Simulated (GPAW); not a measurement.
## Near-edge structure at the S K edge of S on a O site in AlWO4

Aim: near-edge spectra at the defect, next to it and farther off in S on a O site in AlWO4.

Program: GPAW 26.7.0. Level of theory: X-ray absorption from dipole matrix elements to empty bands, plane-wave PAW LDA, without spin-orbit coupling. Results are calculated unless marked as measured.

Report form: the programs' logs are mostly left out.

### Step 1. Set-up

The cell holds 24 atoms: 4 W, 4 Al, 1 S and 15 O. Cell: a = 6.343 Å, b = 6.643 Å, c = 7.277 Å, α = 117.2°, β = 115.8°, γ = 90.0°. It derives from AlWO4. S on a O site, neutral, in a 24-site supercell of AlWO4.

Structure file:

```cif
data_structure
_symmetry_space_group_name_H-M 'P 1'
_symmetry_Int_Tables_number 1
_cell_length_a 6.3435
_cell_length_b 6.6435
_cell_length_c 7.2768
_cell_angle_alpha 117.160
_cell_angle_beta 115.841
_cell_angle_gamma 90.000
_cell_volume 237.87
loop_
_atom_site_label
_atom_site_type_symbol
_atom_site_fract_x
_atom_site_fract_y
_atom_site_fract_z
_atom_site_occupancy
W1 W 0.87500 0.87500 0.75000 1
W2 W 0.12500 0.12500 0.25000 1
W3 W 0.37275 0.37510 0.75012 1
W4 W 0.62087 0.62115 0.24662 1
Al5 Al 0.49776 0.00333 0.99988 1
Al6 Al 0.75000 0.25000 0.50000 1
Al7 Al 0.00000 0.50000 0.00000 1
Al8 Al 0.25000 0.75000 0.50000 1
S9 S 0.49423 0.70760 0.99779 1
O10 O 0.75000 0.96529 0.50000 1
O11 O 0.00000 0.21529 0.00000 1
O12 O 0.24530 0.46365 0.49644 1
O13 O 0.49882 0.28387 0.00044 1
O14 O 0.75000 0.53471 0.50000 1
O15 O 0.00000 0.78471 0.00000 1
O16 O 0.25000 0.03471 0.50000 1
O17 O 0.57820 0.87653 0.75090 1
O18 O 0.82692 0.12399 0.24635 1
O19 O 0.07898 0.37230 0.75490 1
O20 O 0.32671 0.63213 0.25047 1
O21 O 0.17414 0.87018 0.74020 1
O22 O 0.43203 0.12622 0.25055 1
O23 O 0.67036 0.37696 0.74864 1
O24 O 0.92876 0.62294 0.24973 1
```

### Step 2. Relaxation

Bond lengths around the absorber set the edge shape, so the atoms are relaxed before any spectrum.

The input, relax.py:

```python
import numpy as np
from ase import Atoms
from ase.parallel import parprint, paropen
from gpaw import GPAW, PW, FermiDirac, Mixer, MixerDif, setup_paths
from ase.optimize import BFGS

atoms = Atoms('W4Al4SO15',
    cell=[[6.34346862, 0, 0],
     [0, -6.64345056, 0],
     [-3.17173431, 3.32172528, -5.64432692]],
    scaled_positions=[[0.875, 0.875, 0.75],
     [0.125, 0.125, 0.25],
     [0.3727497, 0.3751012, 0.7501247],
     [0.6208692, 0.6211537, 0.246622],
     [0.4977642, 0.0033263, 0.999878],
     [0.75, 0.25, 0.5],
     [0, 0.5, 0],
     [0.25, 0.75, 0.5],
     [0.4942255, 0.7075982, 0.9977883],
     [0.75, 0.9652926, 0.5],
     [0, 0.2152926, 0],
     [0.2453018, 0.463649, 0.4964415],
     [0.4988224, 0.283873, 0.0004364],
     [0.75, 0.5347074, 0.5],
     [0, 0.7847074, 0],
     [0.25, 0.0347074, 0.5],
     [0.5782047, 0.8765314, 0.7508994],
     [0.8269203, 0.1239896, 0.2463491],
     [0.078978, 0.3723019, 0.7549035],
     [0.3267066, 0.6321347, 0.250466],
     [0.1741369, 0.8701833, 0.7402025],
     [0.432034, 0.1262214, 0.2505461],
     [0.6703556, 0.3769575, 0.7486448],
     [0.9287567, 0.6229433, 0.2497303]],
    pbc=True)
atoms.calc = GPAW(legacy_gpaw=True, mode=PW(450, force_complex_dtype=True), xc='LDA', setups={},
    kpts={'size': (3, 3, 3), 'gamma': True}, occupations=FermiDirac(0.08),
    charge=0, mixer=Mixer(0.1, 5, 50), maxiter=150,
    convergence={'density': 0.0001, 'eigenstates': 1e-6}, txt='relax.txt')
steps = []
opt = BFGS(atoms, logfile='-')
opt.attach(lambda: steps.append([atoms.get_potential_energy(), float(np.linalg.norm(atoms.get_forces(), axis=1).max())]))
done = opt.run(fmax=0.06, steps=35)
out = dict(done=bool(done), steps=steps, frac=atoms.get_scaled_positions().tolist())
import json
with paropen('out.json', 'w') as f:
    json.dump(out, f)
```

Run with:

```sh
$ OMP_NUM_THREADS=1 mpirun -n 4 gpaw python relax.py
```

Elapsed: 11 min, on 4 MPI ranks of Intel Xeon Platinum 8559C (Emerald Rapids), shared host; peak memory 0.41 GiB; 45 min of CPU time.

In 16 steps the energy fell by 3800 meV (energies extrapolated to zero smearing) and the largest force to 0.051 eV/Å. Atom 5 (Al; the text counts from 1, the script from 0) is among those that moved most, by 0.32 Å.

### Step 3. The field without a hole

A plain self-consistent run shows whether there is a gap, which decides the set-up of the core-hole run.

The input, scf.py:

```python
import numpy as np
from ase import Atoms
from ase.parallel import parprint, paropen
from gpaw import GPAW, PW, FermiDirac, Mixer, MixerDif, setup_paths
from gpaw.test import gen
setup_paths.insert(0, '.')
gen('S', name='nch1s', xcname='LDA', corehole=(1, 0, 0), write_xml=True)
from gpaw.mpi import world
world.barrier()

atoms = Atoms('W4Al4SO15',
    cell=[[6.34346862, 0, 0],
     [0, -6.64345056, 0],
     [-3.17173431, 3.32172528, -5.64432692]],
    scaled_positions=[[0.869797, 0.865408, 0.7384815],
     [0.130586, 0.1262187, 0.2601317],
     [0.3573279, 0.3491068, 0.7140011],
     [0.642685, 0.6343951, 0.284614],
     [0.5007906, 0.0513889, 0.9992762],
     [0.7506754, 0.2437974, 0.5006125],
     [0.0001996, 0.4874926, 0.999305],
     [0.2493809, 0.7424971, 0.4979993],
     [0.4978704, 0.7254798, 0.999302],
     [0.7505996, 0.9668313, 0.5016051],
     [0.9996789, 0.1964106, 0.9992823],
     [0.2481236, 0.464531, 0.4969688],
     [0.4998723, 0.3121296, 0.9992656],
     [0.760327, 0.5298192, 0.520011],
     [0.0003491, 0.7928813, 0.9992616],
     [0.2393965, 0.0090496, 0.4785128],
     [0.5743957, 0.8869672, 0.7451743],
     [0.828503, 0.1410894, 0.2533851],
     [0.0732554, 0.3572859, 0.7463032],
     [0.3263401, 0.6102413, 0.2523706],
     [0.1712283, 0.8875481, 0.7451412],
     [0.4253804, 0.1417102, 0.253495],
     [0.673369, 0.3582679, 0.7467461],
     [0.9258956, 0.6107994, 0.2517484]],
    pbc=True)
atoms.calc = calc = GPAW(legacy_gpaw=True, mode=PW(450, force_complex_dtype=True), xc='LDA', setups={8: 'nch1s'},
    kpts={'size': (3, 3, 3), 'gamma': True}, occupations=FermiDirac(0.05),
    charge=0, mixer=Mixer(0.1, 5, 50), maxiter=150,
    convergence={'density': 0.0001, 'eigenstates': 1e-6}, txt='scf.txt')
energy = atoms.get_potential_energy() + calc.get_reference_energy()
ef = calc.get_fermi_level()
out = dict(energy=energy, fermi=ef, forces=atoms.get_forces().tolist())
parprint(f'all-electron energy {energy:.4f} eV, Fermi level {ef:.4f} eV')
ev = np.array([[calc.get_eigenvalues(k, s) for k in range(len(calc.get_ibz_k_points()))] for s in range(calc.get_number_of_spins())])
out['homo'], out['lumo'], out['counts'] = ev[ev < ef].max(), ev[ev > ef].min(), sorted(set((ev < ef).sum((0, 2)).tolist()))
out['filled'] = (ev[:, 0] < ef).sum(1).tolist()
import json
with paropen('out.json', 'w') as f:
    json.dump(out, f)
```

Run with:

```sh
$ OMP_NUM_THREADS=1 mpirun -n 4 gpaw python scf.py
```

Elapsed: 76 s, on 4 MPI ranks; peak memory 0.39 GiB; 5 min of CPU time.

The mesh shows a gap of 0.97 eV. The excited electron is kept all the same, which keeps the cell neutral.

### Step 4. Reference energy of the cell

The photon energy needs a difference of total energies, so the cell and mesh of the coming hole run are first run without a hole.

scf.py: that of step 3 with these lines changed.

```diff
@@ -40,3 +40,3 @@
 atoms.calc = calc = GPAW(legacy_gpaw=True, mode=PW(450, force_complex_dtype=True), xc='LDA', setups={8: 'nch1s'},
-    kpts={'size': (3, 3, 3), 'gamma': True}, occupations=FermiDirac(0.05),
+    kpts={'size': (2, 2, 2), 'gamma': True}, occupations=FermiDirac(0.02),
     charge=0, mixer=Mixer(0.1, 5, 50), maxiter=150,
```

Wall time 50 s (4 MPI ranks); peak memory 0.36 GiB.

Reference energy: -1821827.632 eV with the cores included.

### Step 5. Spectrum with XCH, S atom 9

The holes are 6.3 Å apart. In GPAW the data set carries the hole's charge, so charge=0 means a charged cell and charge=-1 a neutral one. The excited electron is kept in the cell, where it fills the lowest empty states and screens the hole. After the field has converged, empty bands are computed with the density fixed and the dipole matrix elements are summed.

The absorber has 1 Al at 2.17 Å and 2 W at 2.24 Å (distorted trigonal planar; the defect atom itself).

The input, xas.py:

```python
import numpy as np
from ase import Atoms
from ase.parallel import parprint, paropen
from gpaw import GPAW, PW, FermiDirac, Mixer, MixerDif, setup_paths
from gpaw.test import gen
setup_paths.insert(0, '.')
gen('S', name='fch1s', xcname='LDA', corehole=(1, 0, 1), write_xml=True)
from gpaw.mpi import world
world.barrier()

atoms = Atoms('W4Al4SO15',
    cell=[[6.34346862, 0, 0],
     [0, -6.64345056, 0],
     [-3.17173431, 3.32172528, -5.64432692]],
    scaled_positions=[[0.869797, 0.865408, 0.7384815],
     [0.130586, 0.1262187, 0.2601317],
     [0.3573279, 0.3491068, 0.7140011],
     [0.642685, 0.6343951, 0.284614],
     [0.5007906, 0.0513889, 0.9992762],
     [0.7506754, 0.2437974, 0.5006125],
     [0.0001996, 0.4874926, 0.999305],
     [0.2493809, 0.7424971, 0.4979993],
     [0.4978704, 0.7254798, 0.999302],
     [0.7505996, 0.9668313, 0.5016051],
     [0.9996789, 0.1964106, 0.9992823],
     [0.2481236, 0.464531, 0.4969688],
     [0.4998723, 0.3121296, 0.9992656],
     [0.760327, 0.5298192, 0.520011],
     [0.0003491, 0.7928813, 0.9992616],
     [0.2393965, 0.0090496, 0.4785128],
     [0.5743957, 0.8869672, 0.7451743],
     [0.828503, 0.1410894, 0.2533851],
     [0.0732554, 0.3572859, 0.7463032],
     [0.3263401, 0.6102413, 0.2523706],
     [0.1712283, 0.8875481, 0.7451412],
     [0.4253804, 0.1417102, 0.253495],
     [0.673369, 0.3582679, 0.7467461],
     [0.9258956, 0.6107994, 0.2517484]],
    pbc=True)
atoms.calc = calc = GPAW(legacy_gpaw=True, mode=PW(450, force_complex_dtype=True), xc='LDA', setups={8: 'fch1s'},
    kpts={'size': (2, 2, 2), 'gamma': True}, occupations=FermiDirac(0.04),
    charge=-1, mixer=Mixer(0.1, 5, 50), maxiter=150,
    convergence={'density': 0.0001, 'eigenstates': 1e-6}, txt='scf.txt')
energy = atoms.get_potential_energy() + calc.get_reference_energy()
ef = calc.get_fermi_level()
out = dict(energy=energy, fermi=ef, forces=atoms.get_forces().tolist())
parprint(f'all-electron energy {energy:.4f} eV, Fermi level {ef:.4f} eV')
ev = np.array([[calc.get_eigenvalues(k, s) for k in range(len(calc.get_ibz_k_points()))] for s in range(calc.get_number_of_spins())])
out['homo'], out['lumo'], out['counts'] = ev[ev < ef].max(), ev[ev > ef].min(), sorted(set((ev < ef).sum((0, 2)).tolist()))
out['filled'] = (ev[:, 0] < ef).sum(1).tolist()

from ase.units import Ha
from gpaw.xas import dipole_matrix_elements
nb = int(calc.get_number_of_electrons() / 2) + 133
top, nb = nb, nb + 8 + nb // 12
nscf = calc.fixed_density(kpts={'size': (3, 3, 3), 'gamma': True}, nbands=nb,
    convergence={'bands': top, 'eigenstates': 5e-3}, maxiter=60, txt='nscf.txt')
cell = atoms.cell.array
ops = [cell.T @ U.T @ np.linalg.inv(cell.T) for U in nscf.wfs.kd.symmetry.op_scc]
filled = [82]  # bands filled in the ground state, by spin
E = np.arange(-6, 28, 0.1)
fwhm = np.interp(E, [4, 25], [0.9, 3.5])
Y, X, zero, highest = 0, 0, 1e9, 1e9
for spin in range(nscf.get_number_of_spins()):
    wfs = nscf.wfs
    mine = wfs.bd.get_slice()  # this rank's bands
    A = dipole_matrix_elements(wfs.setups[8])
    eps = np.zeros((wfs.kd.nibzkpts, nb))
    d = np.zeros((3, A.shape[1], wfs.kd.nibzkpts, nb), complex)
    for kpt in wfs.kpt_u:
        if kpt.s == spin and 8 in kpt.P_ani:
            eps[kpt.k, mine] = kpt.eps_n * Ha
            d[:, :, kpt.k, mine] = (kpt.weight * wfs.nspins / 2) ** 0.5 * np.inner(A, kpt.P_ani[8])
    world.sum(eps)
    world.sum(d)
    T = np.einsum('amkn,bmkn->abkn', d, d.conj()).real
    T = sum(np.einsum('ai,ijkn,bj->abkn', R, T, R) for R in ops) / len(ops)
    empty = np.ones_like(eps, bool) & (np.arange(nb) >= filled[spin])
    zero, highest = min(zero, eps[empty].min()), min(highest, eps[:, top - 1].min())
    lines = [(eps, T, empty)] if spin == 0 else lines + [(eps, T, empty)]
for eps, T, empty in lines:
    f = np.einsum('aakn->akn', T).reshape(3, -1)
    x = eps.ravel() - zero
    w = np.interp(x, E, fwhm) / 2.35482
    g = np.exp(-0.5 * ((E[:, None] - x) / w) ** 2) / (w * (2 * np.pi) ** 0.5)
    Y = Y + (f * empty.ravel()) @ g.T
    X = X + (f * ~empty.ravel()) @ g.T
out.update(E=E.round(2).tolist(), xas=Y.tolist(), xes=X.tolist(), zero=zero, valid=highest - zero, nk=len(eps), nb=nb)
for i in range(0, len(E), 10):
    parprint(f'{E[i]:7.2f}', *(f'{v:10.3e}' for v in Y[:, i]))
import json
with paropen('out.json', 'w') as f:
    json.dump(out, f)
```

Run with:

```sh
$ OMP_NUM_THREADS=1 mpirun -n 4 gpaw python xas.py
```

Wall time 2.5 min (4 MPI ranks); peak memory 0.55 GiB; 9.8 min of CPU time.

The S K spectrum, S atom 9, excited-electron core hole (neutral cell) (energy from the bottom of the conduction band, which holds the excited electron; intensity scaled to a mean of 1 over the first 20 eV):

```csv
E (eV),isotropic,ε ∥ x,ε ∥ y,ε ∥ z
-2.0,0.00,0.00,0.00,0.00
-1.4,0.00,0.00,0.00,0.00
-0.8,0.01,0.02,0.00,0.00
-0.2,0.12,0.34,0.02,0.01
0.4,0.35,0.99,0.05,0.02
1.0,0.38,1.05,0.05,0.04
1.6,0.37,0.90,0.16,0.05
2.2,0.34,0.63,0.35,0.03
2.8,0.13,0.19,0.17,0.03
3.4,0.38,0.01,0.11,1.01
4.0,1.67,0.03,0.74,4.23
4.6,1.13,0.07,1.18,2.13
5.2,0.42,0.15,0.66,0.46
5.8,0.49,0.14,0.87,0.47
6.4,0.64,0.16,1.39,0.37
7.0,0.74,0.34,1.54,0.36
7.6,0.73,0.61,1.20,0.37
8.2,0.74,0.84,0.94,0.43
8.8,0.78,0.89,0.88,0.56
9.4,0.80,0.76,0.83,0.80
10.0,0.95,0.86,0.88,1.12
10.6,1.23,1.25,1.00,1.45
11.2,1.45,1.55,1.13,1.66
11.8,1.52,1.62,1.30,1.66
12.4,1.57,1.60,1.61,1.51
13.0,1.72,1.56,2.19,1.39
13.6,1.91,1.42,2.89,1.43
14.2,2.02,1.22,3.19,1.63
14.8,1.94,1.15,2.84,1.84
15.4,1.73,1.24,2.11,1.86
16.0,1.48,1.33,1.47,1.64
16.6,1.25,1.29,1.11,1.34
17.2,1.07,1.13,0.94,1.14
17.8,0.93,0.92,0.84,1.03
18.4,0.82,0.76,0.76,0.95
19.0,0.74,0.66,0.69,0.87
19.6,0.69,0.62,0.65,0.80
20.2,0.66,0.62,0.63,0.74
20.8,0.66,0.67,0.63,0.69
21.4,0.68,0.75,0.63,0.66
22.0,0.71,0.83,0.64,0.65
22.6,0.73,0.90,0.65,0.64
23.2,0.74,0.95,0.66,0.62
23.8,0.73,0.95,0.65,0.60
24.4,0.70,0.91,0.63,0.56
25.0,0.65,0.82,0.60,0.53
25.6,0.59,0.71,0.56,0.50
26.2,0.54,0.61,0.54,0.47
26.8,0.50,0.52,0.54,0.45
27.4,0.49,0.46,0.57,0.43
```

Main maxima below 24 eV (height): 0.7 eV (0.39), 4.2 eV (1.77), 14.3 eV (2.02) and 23.2 eV (0.74). A K edge sees empty p states; the first features are S p mixed into the empty d states of the W neighbours, and the broad ones above probably into the cations' higher empty bands.

The total-energy difference is 2472.95 eV. One term is added: -16.82 eV, since the hole is spin-paired here and a spin-polarised one costs that much less in the free atom (computed apart). The photon energy is then 2456.13 eV. The functional leaves an error in such absolute values: in the free atom LDA prices this hole 9.1 eV below PBE (computed apart), and PBE is itself good to a few eV.

### Step 6. Cell without a hole, the energy reference

The absorbing element, whose data set is made anew, changes for the next run, so it gets a reference energy of its own.

scf.py: that of step 4 with these lines changed.

```diff
@@ -6,3 +6,3 @@
 setup_paths.insert(0, '.')
-gen('S', name='nch1s', xcname='LDA', corehole=(1, 0, 0), write_xml=True)
+gen('Al', name='nch1s', xcname='LDA', corehole=(1, 0, 0), write_xml=True)
 from gpaw.mpi import world
@@ -39,3 +39,3 @@
     pbc=True)
-atoms.calc = calc = GPAW(legacy_gpaw=True, mode=PW(450, force_complex_dtype=True), xc='LDA', setups={8: 'nch1s'},
+atoms.calc = calc = GPAW(legacy_gpaw=True, mode=PW(450, force_complex_dtype=True), xc='LDA', setups={4: 'nch1s'},
     kpts={'size': (2, 2, 2), 'gamma': True}, occupations=FermiDirac(0.02),
```

Run with:

```sh
$ OMP_NUM_THREADS=1 mpirun -n 4 gpaw python scf.py
```

Elapsed: 51 s, on 4 MPI ranks; peak memory 0.37 GiB.

Reference energy: -1821827.632 eV with the cores included.

### Step 7. Spectrum with XCH, Al atom 5

The holes are 6.3 Å apart. The excited electron is kept in the cell, where it fills the lowest empty states and screens the hole. After the field has converged, empty bands are computed with the density fixed and the dipole matrix elements are summed.

The absorber has 1 O at 1.73 Å, 4 O at 1.93 Å and 1 S at 2.17 Å (distorted octahedral; 2.2 Å from the defect atom).

xas.py: that of step 5 with these lines changed.

```diff
@@ -6,3 +6,3 @@
 setup_paths.insert(0, '.')
-gen('S', name='fch1s', xcname='LDA', corehole=(1, 0, 1), write_xml=True)
+gen('Al', name='fch1s', xcname='LDA', corehole=(1, 0, 1), write_xml=True)
 from gpaw.mpi import world
@@ -39,3 +39,3 @@
     pbc=True)
-atoms.calc = calc = GPAW(legacy_gpaw=True, mode=PW(450, force_complex_dtype=True), xc='LDA', setups={8: 'fch1s'},
+atoms.calc = calc = GPAW(legacy_gpaw=True, mode=PW(450, force_complex_dtype=True), xc='LDA', setups={4: 'fch1s'},
     kpts={'size': (2, 2, 2), 'gamma': True}, occupations=FermiDirac(0.04),
@@ -66,3 +66,3 @@
     mine = wfs.bd.get_slice()  # this rank's bands
-    A = dipole_matrix_elements(wfs.setups[8])
+    A = dipole_matrix_elements(wfs.setups[4])
     eps = np.zeros((wfs.kd.nibzkpts, nb))
@@ -70,5 +70,5 @@
     for kpt in wfs.kpt_u:
-        if kpt.s == spin and 8 in kpt.P_ani:
+        if kpt.s == spin and 4 in kpt.P_ani:
             eps[kpt.k, mine] = kpt.eps_n * Ha
-            d[:, :, kpt.k, mine] = (kpt.weight * wfs.nspins / 2) ** 0.5 * np.inner(A, kpt.P_ani[8])
+            d[:, :, kpt.k, mine] = (kpt.weight * wfs.nspins / 2) ** 0.5 * np.inner(A, kpt.P_ani[4])
     world.sum(eps)
```

Run with:

```sh
$ OMP_NUM_THREADS=1 mpirun -n 4 gpaw python xas.py
```

Wall time 2.8 min (4 MPI ranks); peak memory 0.56 GiB.

The Al K spectrum, Al atom 5, excited-electron core hole (neutral cell) (energy from the bottom of the conduction band, which holds the excited electron; intensity scaled to a mean of 1 over the first 20 eV):

```csv
E (eV),isotropic,ε ∥ x,ε ∥ y,ε ∥ z
-2.0,0.00,0.00,0.00,0.00
-1.0,0.00,0.00,0.00,0.00
0.0,0.08,0.14,0.00,0.12
1.0,0.11,0.19,0.04,0.10
2.0,0.24,0.17,0.43,0.12
3.0,0.10,0.02,0.24,0.05
4.0,0.45,0.12,0.32,0.91
5.0,0.99,0.69,1.09,1.18
6.0,2.70,5.47,0.87,1.75
7.0,1.57,2.19,1.08,1.43
8.0,1.82,1.20,1.40,2.86
9.0,2.06,1.53,1.59,3.05
10.0,1.56,1.53,1.48,1.66
11.0,1.32,1.24,1.32,1.39
12.0,1.06,0.78,0.92,1.48
13.0,0.89,0.67,0.72,1.28
14.0,0.85,0.72,0.93,0.89
15.0,0.86,0.83,1.16,0.59
16.0,0.83,0.85,1.22,0.43
17.0,0.81,0.79,1.24,0.40
18.0,0.77,0.69,1.22,0.42
19.0,0.65,0.51,1.04,0.41
20.0,0.49,0.34,0.80,0.34
21.0,0.39,0.26,0.66,0.25
22.0,0.35,0.25,0.57,0.24
23.0,0.35,0.27,0.49,0.29
24.0,0.37,0.30,0.45,0.36
25.0,0.40,0.33,0.47,0.41
26.0,0.45,0.37,0.54,0.44
27.0,0.52,0.44,0.64,0.47
```

Main maxima below 24 eV (height): 2.0 eV (0.24), 6.2 eV (2.79) and 8.6 eV (2.15). A K edge sees empty p states on the absorber.

The total-energy difference is 1564.70 eV. One term is added: -13.88 eV, since the hole is spin-paired here and a spin-polarised one costs that much less in the free atom (computed apart). The photon energy is then 1550.82 eV. The tabulated edge of the element is 1559 eV. The functional leaves an error in such absolute values: in the free atom LDA prices this hole 7.2 eV below PBE (computed apart), and PBE is itself good to a few eV.

[end of part 1 of 2]

[Logs are printed without paths, hosts, clocks, repeated set-up lines and the standing remarks that a program may print on its own settings, such as how far it seeks lower states.]

[Hosts, paths, dates, database ids (printed as entryN), source tags and the programs' standing remarks are cut or masked in the printed files.]

[Lists of maxima count a maximum above −3 eV only where it reaches 4 % of the highest in the window and stands out from its surroundings by 2 % of it (1.5 % where it reaches 55 %); shoulders and weaker maxima are passed over, and of the rest the first, up to two pre-edge ones and the few strongest are named.]
